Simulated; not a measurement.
## CrTe2: parallel and opposed starts

Does CrTe2 prefer parallel or opposed moments?

Method: PBE with U = 3.5 eV on Cr d; plane-wave spin-polarised DFT, collinear, PAW, self-consistent single point; PAW set soft_1.

### 1. Set-up

The structure is trigonal, space group P-3m1 (No. 164). The conventional cell has a = 3.863 Å, b = 3.863 Å, c = 6.200 Å, α = 90.00°, β = 90.00°, γ = 120.00°. Cr has 6 Te at 2.71 Å nearest. Te has 3 Cr at 2.71 Å nearest. Farther neighbours and most contacts between anions are not listed.

Structure file:

```cif
data_structure
_symmetry_space_group_name_H-M 'P 1'
_symmetry_Int_Tables_number 1
_cell_length_a 3.8633
_cell_length_b 3.8633
_cell_length_c 6.1996
_cell_angle_alpha 90.000
_cell_angle_beta 90.000
_cell_angle_gamma 120.000
_cell_volume 80.13
loop_
_atom_site_label
_atom_site_type_symbol
_atom_site_fract_x
_atom_site_fract_y
_atom_site_fract_z
_atom_site_occupancy
Cr1 Cr 0.00000 0.00000 0.50000 1
Te2 Te 0.33333 0.66667 0.25212 1
Te3 Te 0.66667 0.33333 0.74788 1
```

### 2. Run 1 (ferro +)

The density is converged from the given moments; the state reached depends on that start.

All moments start parallel, the simplest order.

Input file input.yaml:

```yaml
crystal:
  lattice:
    - [3.8632595901, 0.0, 0.0]
    - [-1.9316297951, 3.3456809465, 0.0]
    - [0.0, 0.0, 6.1995532122]
  atoms:
    - { symbol: Cr, position: [0.0, 0.0, 0.5], spin: 3.0 }
    - { symbol: Te, position: [0.33333333, 0.66666667, 0.25212453] }
    - { symbol: Te, position: [0.66666667, 0.33333333, 0.74787547] }
magnetization:
  spin_polarized: true
kpoints:
  mp_grid: { grid: [8, 8, 4] }
hamiltonian:
  xc: pbe
  hubbard:
    sites: [{ species: Cr, l: d, u_eff: 3.5 }]
    projectors: ortho-atomic
  pseudopotentials: { kind: paw, paw: { folder: soft_1 } }
scf:
  occupations: { method: fermi_dirac, width: 0.05 }
checkpoint:
  write: ground.run
  compress: false
  write_wavefunctions: false
  write_every: 100000
```

Launch:

```sh
$ dft run input.yaml --threads 4 --pin off --max-ram 8192MiB --backend cpu --events-out ev --progress --plain --runs-dir out
```

Numbers of over 12 decimals in the logs are rounded to 6 here.

Log:

```text
Engine: dft, aarch64-unknown-linux-gnu
Pseudopotentials: kind: paw
Pseudopotential: Cr, paw, valence charge 14, recommended cutoff 420 eV (normal), soft_1/Cr.paw
Pseudopotential: Te, paw, valence charge 16, recommended cutoff 420 eV (normal), soft_1/Te.paw
Functional definition: PBE
  parameter kappa = 0.804
  parameter beta = 0.066725
  exchange = pbe_x(kappa = kappa, mu = beta*pi^2/3)
  correlation = pbe_c(beta = beta)
Crystal: 3 atoms, lattice volume = 80.131 Å³
Basis set: ecut = 420 eV, 1557 PW (Γ)
Bands: 30, of which v1, the nominal top of the filled ones, is band 23 counted from 1 (22 counted from 0)
Symmetry: 12 space group operations
Space group: P-3m1 (ITA 164), of the structure as read, at distance tolerance 4.3e-5 Å
Magnetic group: BNS 164.85 (UNI 1315), of the structure as read, at distance tolerance 4.3e-5 Å
k-points: 35 of 256
Non-local potential: Cr, projectors of the file, l = 0: 3, l = 1: 2, l = 2: 3, l = 3: 1
Non-local potential: Te, projectors of the file, l = 0: 2, l = 1: 2, l = 2: 2, l = 3: 1
PAW form: soft (Blöchl's): semilocal exchange-correlation on the pseudo side does not see the compensation charge
PAW one-centre angular grid: Cr, 590 points (default); XC on 64 Gauss nodes
PAW one-centre angular grid: Te, 590 points (default); XC on 64 Gauss nodes
Initial density: superposition of atomic densities (chi_scale 0.1, normalization cell)
Starting moments: Σ|m| = 3 μB on 1 of 3 sites
Initial wavefunctions: pseudopotential atomic-orbital guess
Functional: x = pbe(κ = 0.804, μ = 0.219515), c = pbe(β = 0.066725)
SCF iter   1: F=—  HF=-17336.417901 eV  |F-HF|=—  |Δ(HF+E_count)|=         —  Δρ=6.53e-2 (↑6.53e-2 ↓3.16e-2)  dr2=7.78e0  dr2_m=4.92e-1  M=2.331 μB ∫|m|=3.579 μB  β_m=0.30  ethr=3.10e-3  ⟨swp⟩=8.0  Hψ=9983  notcnv=0
preconditioner: auto → Kerker (q_TF=auto, 2.487 Å⁻¹)  [metal: Δε(μ)=0.010 eV  Ē_g=8.607 eV  σ=0.050 eV  W_gap=0.05  n_scr=22 (ndim 8)  ℏωp=17.6 eV  f_vac=0.011  D(μ)=2.92/eV (n_scr^D=22)]
spin=Collinear: Kerker preconditioning applied to the charge; magnetization (m = ρ↑ − ρ↓) channel mixes plain (no charge-response kernel on spin).
SCF iter   2: F=—  HF=-17335.877287 eV  |F-HF|=—  |Δ(HF+E_count)|=   5.41e-1  Δρ=1.92e-2 (↑1.92e-2 ↓1.86e-2)  dr2=3.70e-1  dr2_m=1.97e-1  M=2.841 μB ∫|m|=4.147 μB  β_m=1.00  ethr=3.10e-3  ⟨swp⟩=3.0  Hψ=4852  notcnv=0  defer=112
SCF iter   3: F=—  HF=-17336.140861 eV  |F-HF|=—  |Δ(HF+E_count)|=   2.64e-1  Δρ=7.47e-3 (↑7.47e-3 ↓7.30e-3)  dr2=2.24e-1  dr2_m=5.31e-3  M=2.771 μB ∫|m|=4.397 μB  β_m=1.00  ethr=8.04e-4  ⟨swp⟩=2.3  Hψ=3509  notcnv=0  defer=110
SCF iter   4: F=—  HF=-17336.208263 eV  |F-HF|=—  |Δ(HF+E_count)|=   6.74e-2  Δρ=4.49e-3 (↑4.49e-3 ↓2.98e-3)  dr2=3.78e-2  dr2_m=1.05e-3  M=2.743 μB ∫|m|=4.463 μB  β_m=0.30  ethr=4.87e-4  ⟨swp⟩=2.8  Hψ=3603  notcnv=0  defer=110
Mixer restart at iter 4: flushing history
spin-set hold released at iteration 4 (site moments contracting): the magnetisation degrees of freedom join the quasi-Newton model from the next iteration; the mixer history was flushed
SCF iter   5: F=—  HF=-17336.252898 eV  |F-HF|=—  |Δ(HF+E_count)|=   4.46e-2  Δρ=2.65e-3 (↑2.65e-3 ↓1.43e-3)  dr2=2.57e-2  dr2_m=1.88e-3  M=2.766 μB ∫|m|=4.504 μB  β_m=0.51  ethr=8.21e-5  ⟨swp⟩=2.1  Hψ=3936  notcnv=0  defer=110
SCF iter   6: F=—  HF=-17336.294197 eV  |F-HF|=—  |Δ(HF+E_count)|=   4.13e-2  Δρ=1.79e-3 (↑1.79e-3 ↓9.45e-4)  dr2=1.50e-2  dr2_m=7.71e-4  M=2.767 μB ∫|m|=4.514 μB  β_m=0.76  ethr=5.60e-5  ⟨swp⟩=1.5  Hψ=2356  notcnv=0  defer=110
SCF iter   7: F=—  HF=-17336.308432 eV  |F-HF|=—  |Δ(HF+E_count)|=   1.42e-2  Δρ=7.19e-4 (↑7.19e-4 ↓4.05e-4)  dr2=2.16e-3  dr2_m=4.82e-5  M=2.764 μB ∫|m|=4.514 μB  β_m=0.88  ethr=3.27e-5  ⟨swp⟩=1.9  Hψ=2494  notcnv=0  defer=110
SCF iter   8: F=—  HF=-17336.308574 eV  |F-HF|=—  |Δ(HF+E_count)|=   1.42e-4  Δρ=1.71e-4 (↑1.71e-4 ↓1.46e-4)  dr2=2.51e-4  dr2_m=4.75e-6  M=2.764 μB ∫|m|=4.507 μB  β_m=0.93  ethr=4.69e-6  ⟨swp⟩=2.0  Hψ=2546  notcnv=0  defer=110
SCF iter   9: F=—  HF=-17336.308650 eV  |F-HF|=—  |Δ(HF+E_count)|=   7.60e-5  Δρ=3.48e-4 (↑3.48e-4 ↓1.44e-4)  dr2=3.06e-4  dr2_m=9.08e-6  M=2.765 μB ∫|m|=4.507 μB  β_m=0.96  ethr=5.46e-7  ⟨swp⟩=2.4  Hψ=3090  notcnv=0  defer=110
[...]
SCF 1 converged in 13 iterations: F = -17336.308635 eV  dr2 = 1.34e-8
  greatest PAW one-centre occupation: 1.000 electrons in one spin orbital (limit 2), on the Cr atom at site 0 (counted from 0), in its partial waves of l = 0
Symmetry: 4 space group operations
k-points: 78 of 256
Initial density: read from a saved state, or passed on in memory by an earlier SCF of this step, an earlier step, the calling program or the single point that the run made first
Starting moments: Σ|m| = 3 μB on 1 of 3 sites; this step starts from the density that it was given
[...]
preconditioner: auto → Kerker (q_TF=auto, 2.487 Å⁻¹)  [metal: Δε(μ)=0.011 eV  Ē_g=8.703 eV  σ=0.050 eV  W_gap=0.06  n_scr=22 (ndim 8)  ℏωp=17.6 eV  f_vac=0.021  D(μ)=1.14/eV (n_scr^D=2)]
spin=Collinear: Kerker preconditioning applied to the charge; magnetization (m = ρ↑ − ρ↓) channel mixes plain (no charge-response kernel on spin).
[...]
SCF iter   3: F=—  HF=-17336.308584 eV  |F-HF|=—  |Δ(HF+E_count)|=   1.94e-3  Δρ=2.36e-4 (↑1.39e-4 ↓2.36e-4)  dr2=9.30e-5  dr2_m=9.67e-6  M=2.763 μB ∫|m|=4.491 μB  ethr=2.17e-6  ⟨swp⟩=1.0  Hψ=11366  notcnv=0
SCF iter   4: F=—  HF=-17336.308635 eV  |F-HF|=—  |Δ(HF+E_count)|=   5.11e-5  Δρ=7.54e-6 (↑7.54e-6 ↓7.13e-6)  dr2=1.09e-7  dr2_m=2.06e-8  M=2.764 μB ∫|m|=4.504 μB  ethr=2.02e-7  ⟨swp⟩=1.0  Hψ=9984  notcnv=0
SCF iter   5: F=-17336.308635 eV  HF=-17336.308635 eV  |F-HF|=2.91e-11  |Δ(HF+E_count)|=   3.65e-8  Δρ=5.98e-7 (↑5.98e-7 ↓4.93e-7)  dr2=3.28e-10  dr2_m=1.35e-10  M=2.764 μB ∫|m|=4.504 μB  ethr=2.17e-10  ⟨swp⟩=1.1  Hψ=11470  notcnv=0
SCF iter   6: F=-17336.308635 eV  HF=-17336.308635 eV  |F-HF|=1.09e-11  |Δ(HF+E_count)|=  4.73e-11  Δρ=5.93e-7 (↑5.93e-7 ↓4.84e-7)  dr2=3.04e-10  dr2_m=1.36e-10  M=2.764 μB ∫|m|=4.504 μB  ethr=1.00e-12  ⟨swp⟩=1.0  Hψ=17489  notcnv=0
SCF 2 converged in 6 iterations: F = -17336.308635 eV  dr2 = 3.04e-10
SCF iter   1: F=—  HF=-17335.705654 eV  |F-HF|=—  |Δ(HF+E_count)|=         —  Δρ=1.92e-2 (↑1.92e-2 ↓4.82e-4)  dr2=2.88e-1  dr2_m=6.82e-2  M=2.707 μB ∫|m|=4.198 μB  ethr=2.17e-6  ⟨swp⟩=1.2  Hψ=37916  notcnv=0
preconditioner: auto → Kerker (q_TF=auto, 2.487 Å⁻¹)  [metal: Δε(μ)=0.028 eV  Ē_g=8.702 eV  σ=0.050 eV  W_gap=0.14  n_scr=22 (ndim 8)  ℏωp=17.6 eV  f_vac=0.021  D(μ)=1.23/eV (n_scr^D=2)]
spin=Collinear: Kerker preconditioning applied to the charge; magnetization (m = ρ↑ − ρ↓) channel mixes plain (no charge-response kernel on spin).
SCF iter   2: F=—  HF=-17336.310709 eV  |F-HF|=—  |Δ(HF+E_count)|=         —  Δρ=1.41e-3 (↑1.41e-3 ↓9.71e-4)  dr2=9.97e-3  dr2_m=5.04e-4  M=2.765 μB ∫|m|=4.475 μB  ethr=2.17e-6  ⟨swp⟩=1.0  Hψ=23140  notcnv=0
SCF iter   3: F=—  HF=-17336.308579 eV  |F-HF|=—  |Δ(HF+E_count)|=   2.13e-3  Δρ=2.16e-4 (↑1.15e-4 ↓2.16e-4)  dr2=3.79e-5  dr2_m=1.34e-5  M=2.764 μB ∫|m|=4.492 μB  ethr=2.17e-6  ⟨swp⟩=1.0  Hψ=11349  notcnv=0
SCF iter   4: F=—  HF=-17336.308635 eV  |F-HF|=—  |Δ(HF+E_count)|=   5.62e-5  Δρ=7.81e-6 (↑7.81e-6 ↓6.38e-6)  dr2=1.35e-7  dr2_m=1.79e-8  M=2.764 μB ∫|m|=4.504 μB  ethr=8.24e-8  ⟨swp⟩=1.1  Hψ=10033  notcnv=0
SCF iter   5: F=-17336.308635 eV  HF=-17336.308635 eV  |F-HF|=8.73e-11  |Δ(HF+E_count)|=   2.09e-8  Δρ=5.51e-7 (↑5.51e-7 ↓4.63e-7)  dr2=3.79e-10  dr2_m=1.15e-10  M=2.764 μB ∫|m|=4.504 μB  ethr=2.17e-10  ⟨swp⟩=1.4  Hψ=11315  notcnv=0
SCF iter   6: F=-17336.308635 eV  HF=-17336.308635 eV  |F-HF|=5.82e-11  |Δ(HF+E_count)|=  5.09e-11  Δρ=5.44e-7 (↑5.44e-7 ↓4.47e-7)  dr2=3.47e-10  dr2_m=1.14e-10  M=2.764 μB ∫|m|=4.504 μB  ethr=1.00e-12  ⟨swp⟩=1.0  Hψ=17483  notcnv=0
SCF 3 converged in 6 iterations: F = -17336.308635 eV  dr2 = 3.47e-10
an SCF from another whole filling of 1 corrected shell (1 electron), with 8 of the crystal's symmetry operations given up (78 k-points in place of 35), reached no lower state that the run goes on to. This is no proof of a minimum. Whole fillings of corrected shells: 2 of 2 tried, 0 with no close
SCF converged after 13 iterations
Magnetization: 2.7643 μB (24.3821 up, 21.6179 down)
Absolute magnetization: 4.5087 μB (∫|ρ↑−ρ↓|, with the PAW one-centre terms)
Spin contamination: 0.5953 ħ² per cell (⟨S²⟩ above its minimum at these occupations)
Per-site moments (μB) at R_I (Å): [(3.339113, 1.117291), (-0.256871, 1.117291), (-0.256871, 1.117291)]
Free energy (F): -17336.308635 eV
Harris-Foulkes:  -17336.308635 eV  (|F-HF|=1.00e-8)
Internal energy: -17336.297037 eV  (E = F + TS)
E sigma→0 (E₀):  -17336.302836 eV
Entropy (-TS):   -0.011598 eV (-3.866 meV/atom)
Fermi energy:    9.552703 eV
--- Per-component energies (eV) ---
  E_band       = -751.941531
  E_kinetic    = 646.002729
  E_local      = -5172.099433  (includes V_loc(G=0)·N_el)
  E_nonlocal   = 181.088827
  E_hartree    = 2509.173808
  E_xc         = -359.022090
  E_vxc        = -348.886756  (∫ρ·V_xc dr)
  E_hubbard    = 1.781211  (on-site DFT+U / exact-exchange correction)
  E_vhub       = -5.189606  (the Hubbard potential's part of the band-sum identity)
  E_paw        = -10567.312026  (= ΣΔE_a)
  E_vpaw       = -1071.205275  (= ΣTr[D̂ρ^β])
  E_aug_tail   = 0.001033  (compensation charges beyond the density's cutoff)
  E_ewald      = -4575.911095
  E_smearing   = -0.011598  (= −TS)
  E_closure    = -0.000000  (closes the sum)
  Σ components = -17336.308635   (vs F -17336.308635, Δ=0.00e0)
Occupation matrices written to <dir>
```

It took 60 s on 4 threads of Arm Neoverse V1, shared host; peak memory 1.1 GiB; 3.9 min of CPU time.

Site moment by atom:

| atom | site moment (μB) |
| --- | --- |
| Cr1 | 3.34 |
| Te2 | -0.26 |
| Te3 | -0.26 |

The run ends ferromagnetic, with moments up to 3.34 μB.

### 3. Start 2: antiferro q=(0,1/2,0) +−

Wavevectors q are in fractions of the reciprocal vectors of the first cell as typed.

Opposed moments come next; the k mesh has the same density, so that energies compare.

To compare like with like, the orbital state of the lowest run so far is carried over.

The cell is doubled to 6 atoms to hold this order.

Input file input.yaml:

```yaml
crystal:
  lattice:
    - [3.8632595901, 0.0, 0.0]
    - [-3.8632595902, 6.691361893, 0.0]
    - [0.0, 0.0, 6.1995532122]
  atoms:
    - { symbol: Cr, position: [0.0, 0.0, 0.5], spin: 3.0 }
    - { symbol: Cr, position: [0.0, 0.5, 0.5], spin: -3.0 }
    - { symbol: Te, position: [0.33333333, 0.333333335, 0.25212453] }
    - { symbol: Te, position: [0.33333333, 0.833333335, 0.25212453] }
    - { symbol: Te, position: [0.66666667, 0.166666665, 0.74787547] }
    - { symbol: Te, position: [0.66666667, 0.666666665, 0.74787547] }
magnetization:
  spin_polarized: true
kpoints:
  mp_grid: { grid: [8, 4, 4] }
hamiltonian:
  xc: pbe
  hubbard:
    occupation_matrices:
      a0_more:
        matrix:
          - [0.9782, 0.0, 0.0, 0.0, 0.0]
          - [0.0, 0.7838, 0.0, 0.0, 0.1279]
          - [0.0, 0.0, 0.7838, 0.1279, 0.0]
          - [0.0, 0.0, 0.1279, 0.8932, 0.0]
          - [0.0, 0.1279, 0.0, 0.0, 0.8932]
      a0_less:
        matrix:
          - [0.0527, 0.0, 0.0, 0.0, 0.0]
          - [0.0, 0.1872, 0.0, 0.0, -0.0929]
          - [0.0, 0.0, 0.1872, -0.0929, 0.0]
          - [0.0, 0.0, -0.0929, 0.1209, 0.0]
          - [0.0, -0.0929, 0.0, 0.0, 0.1209]
    sites:
      - { site: 0, l: d, u_eff: 3.5, starting_ns: [{ spin: up, occupation_matrix: a0_more }, { spin: down, occupation_matrix: a0_less }] }
      - { site: 1, l: d, u_eff: 3.5, starting_ns: [{ spin: up, occupation_matrix: a0_less }, { spin: down, occupation_matrix: a0_more }] }
    projectors: ortho-atomic
  pseudopotentials: { kind: paw, paw: { folder: soft_1 } }
scf:
  occupations: { method: fermi_dirac, width: 0.05 }
  lower_state_search: "off"
checkpoint:
  write: ground.run
  compress: false
  write_wavefunctions: false
  write_every: 100000
```

Log:

```text
[...]
Crystal: 6 atoms, lattice volume = 160.261 Å³
Basis set: ecut = 420 eV, 3123 PW (Γ)
Bands: 59, of which v1, the nominal top of the filled ones, is band 46 counted from 1 (45 counted from 0)
Symmetry: 4 space group operations
[...]
k-points: 46 of 128
[...]
Starting moments: Σ|m| = 6 μB on 2 of 6 sites
Starting magnetic order: antiferromagnet; a translation exchanges its spin sublattices: spin-degenerate at every k-point
[...]
SCF iter   1: F=—  HF=-34673.204465 eV  |F-HF|=—  |Δ(HF+E_count)|=         —  Δρ=4.76e-2 (↑4.76e-2 ↓4.76e-2)  dr2=1.33e1  dr2_m=8.18e-1  M=0.000 μB ∫|m|=6.735 μB  β_m=1.00  ethr=3.10e-3  ⟨swp⟩=6.1  Hψ=10358  notcnv=0  defer=72
[...]
SCF iter  13: F=-34672.446902 eV  HF=-34672.446902 eV  |F-HF|=2.93e-9  |Δ(HF+E_count)|=   2.04e-7  Δρ=9.15e-7 (↑9.15e-7 ↓9.15e-7)  dr2=9.77e-9  dr2_m=9.22e-11  M=0.000 μB ∫|m|=8.219 μB  ethr=1.09e-10  ⟨swp⟩=3.0  Hψ=5709  notcnv=0
SCF 1 converged in 13 iterations: F = -34672.446902 eV  dr2 = 9.77e-9
[...]
SCF converged after 13 iterations
Magnetization: 0.0000 μB (46.0000 up, 46.0000 down)
Absolute magnetization: 8.2149 μB (∫|ρ↑−ρ↓|, with the PAW one-centre terms)
[...]
Per-site moments (μB) at R_I (Å): [(3.315915, 1.117291), (-3.315915, 1.117291), (0.067689, 1.117291), (-0.067689, 1.117291), (-0.067689, 1.117291), (0.067689, 1.117291)]
Free energy (F): -34672.446902 eV
[...]
Internal energy: -34672.417258 eV  (E = F + TS)
E sigma→0 (E₀):  -34672.432080 eV
Entropy (-TS):   -0.029644 eV (-4.941 meV/atom)
Fermi energy:    9.616580 eV
[...]
--- Specified on-site occupations, and those of the state reported ---
  electrons in the specified blocks: 10.0022 specified, 9.9786 found
  site 1 (l=d) ↓: largest change of an orbital's occupation 0.0206; electrons 4.3322 specified, 4.3165 found; spectral distance 0.0201
  site 0 (l=d) ↑: largest change of an orbital's occupation 0.0206; electrons 4.3322 specified, 4.3165 found; spectral distance 0.0201
[...]
Occupation matrices written to <dir>
```

Wall time 9.3 s (4 threads); peak memory 0.97 GiB.

Site moment by atom:

| atom | site moment (μB) |
| --- | --- |
| Cr1 | 3.32 |
| Cr2 | -3.32 |
| Te3 | 0.07 |
| Te4 | -0.07 |
| Te5 | -0.07 |
| Te6 | 0.07 |

The run ends antiferromagnetic, with moments up to 3.32 μB, 28.4 meV an atom above the first run in free energy.

### 4. Order 3, typed as antiferro q=(0,0,1/2) +−

A self-consistent run from these starting moments shows which magnetic state they lead to.

To compare like with like, the orbital state of the lowest run so far is carried over.

The cell is doubled to 6 atoms to hold this order.

This run holds the same structure in another cell (b 7.727 → 3.863 Å, c 6.200 → 12.399 Å).

input.yaml, the sections that differ from step 3:

```yaml
crystal:
  lattice:
    - [3.8632595901, 0.0, 0.0]
    - [-1.9316297951, 3.3456809465, 0.0]
    - [0.0, 0.0, 12.3991064244]
  atoms:
    - { symbol: Cr, position: [0.0, 0.0, 0.25], spin: 3.0 }
    - { symbol: Cr, position: [0.0, 0.0, 0.75], spin: -3.0 }
    - { symbol: Te, position: [0.33333333, 0.66666667, 0.126062265] }
    - { symbol: Te, position: [0.33333333, 0.66666667, 0.626062265] }
    - { symbol: Te, position: [0.66666667, 0.33333333, 0.373937735] }
    - { symbol: Te, position: [0.66666667, 0.33333333, 0.873937735] }
kpoints:
  mp_grid: { grid: [8, 8, 2] }
# magnetization, hamiltonian, scf, checkpoint: as in step 3
```

Log:

```text
[...]
Crystal: 6 atoms, lattice volume = 160.261 Å³
Basis set: ecut = 420 eV, 3125 PW (Γ)
Bands: 59, of which v1, the nominal top of the filled ones, is band 46 counted from 1 (45 counted from 0)
Symmetry: 12 space group operations
[...]
k-points: 20 of 128
[...]
Starting moments: Σ|m| = 6 μB on 2 of 6 sites
[...]
Free energy (F): -34672.694296 eV
[...]
Internal energy: -34672.679021 eV  (E = F + TS)
E sigma→0 (E₀):  -34672.686658 eV
Entropy (-TS):   -0.015275 eV (-2.546 meV/atom)
Fermi energy:    9.604727 eV
[...]
--- Specified on-site occupations, and those of the state reported ---
  electrons in the specified blocks: 10.0022 specified, 9.9915 found
[...]
Occupation matrices written to <dir>
[key lines of the parts left out:]
SCF converged after 12 iterations
Magnetization: 0.0000 μB (46.0000 up, 46.0000 down)
```

Wall time 3.8 s (4 threads); peak memory 0.7 GiB; 14 s of CPU time.

Site moment by atom:

| atom | site moment (μB) |
| --- | --- |
| Cr1 | 3.40 |
| Cr2 | -3.40 |
| Te3 | -0.26 |
| Te4 | 0.26 |
| Te5 | -0.26 |
| Te6 | 0.26 |

The run ends antiferromagnetic, with moments up to 3.40 μB, 12.8 meV an atom below the first run in free energy.

[end of part 1 of 2]

[Logs and program files are shortened in this print: banners, set-up blocks, solver, clock and traceback lines can be left out without a mark of their own.]

[Logs are printed without paths, hosts, clocks, repeated set-up lines and the standing remarks that a program may print on its own settings, such as how far it seeks lower states.]

[Hosts, paths, dates, database ids (printed as entryN), source tags and the programs' standing remarks are cut or masked in the printed files.]

[Where a cell is said to come from a database of computed structures, the database is the Materials Project.]
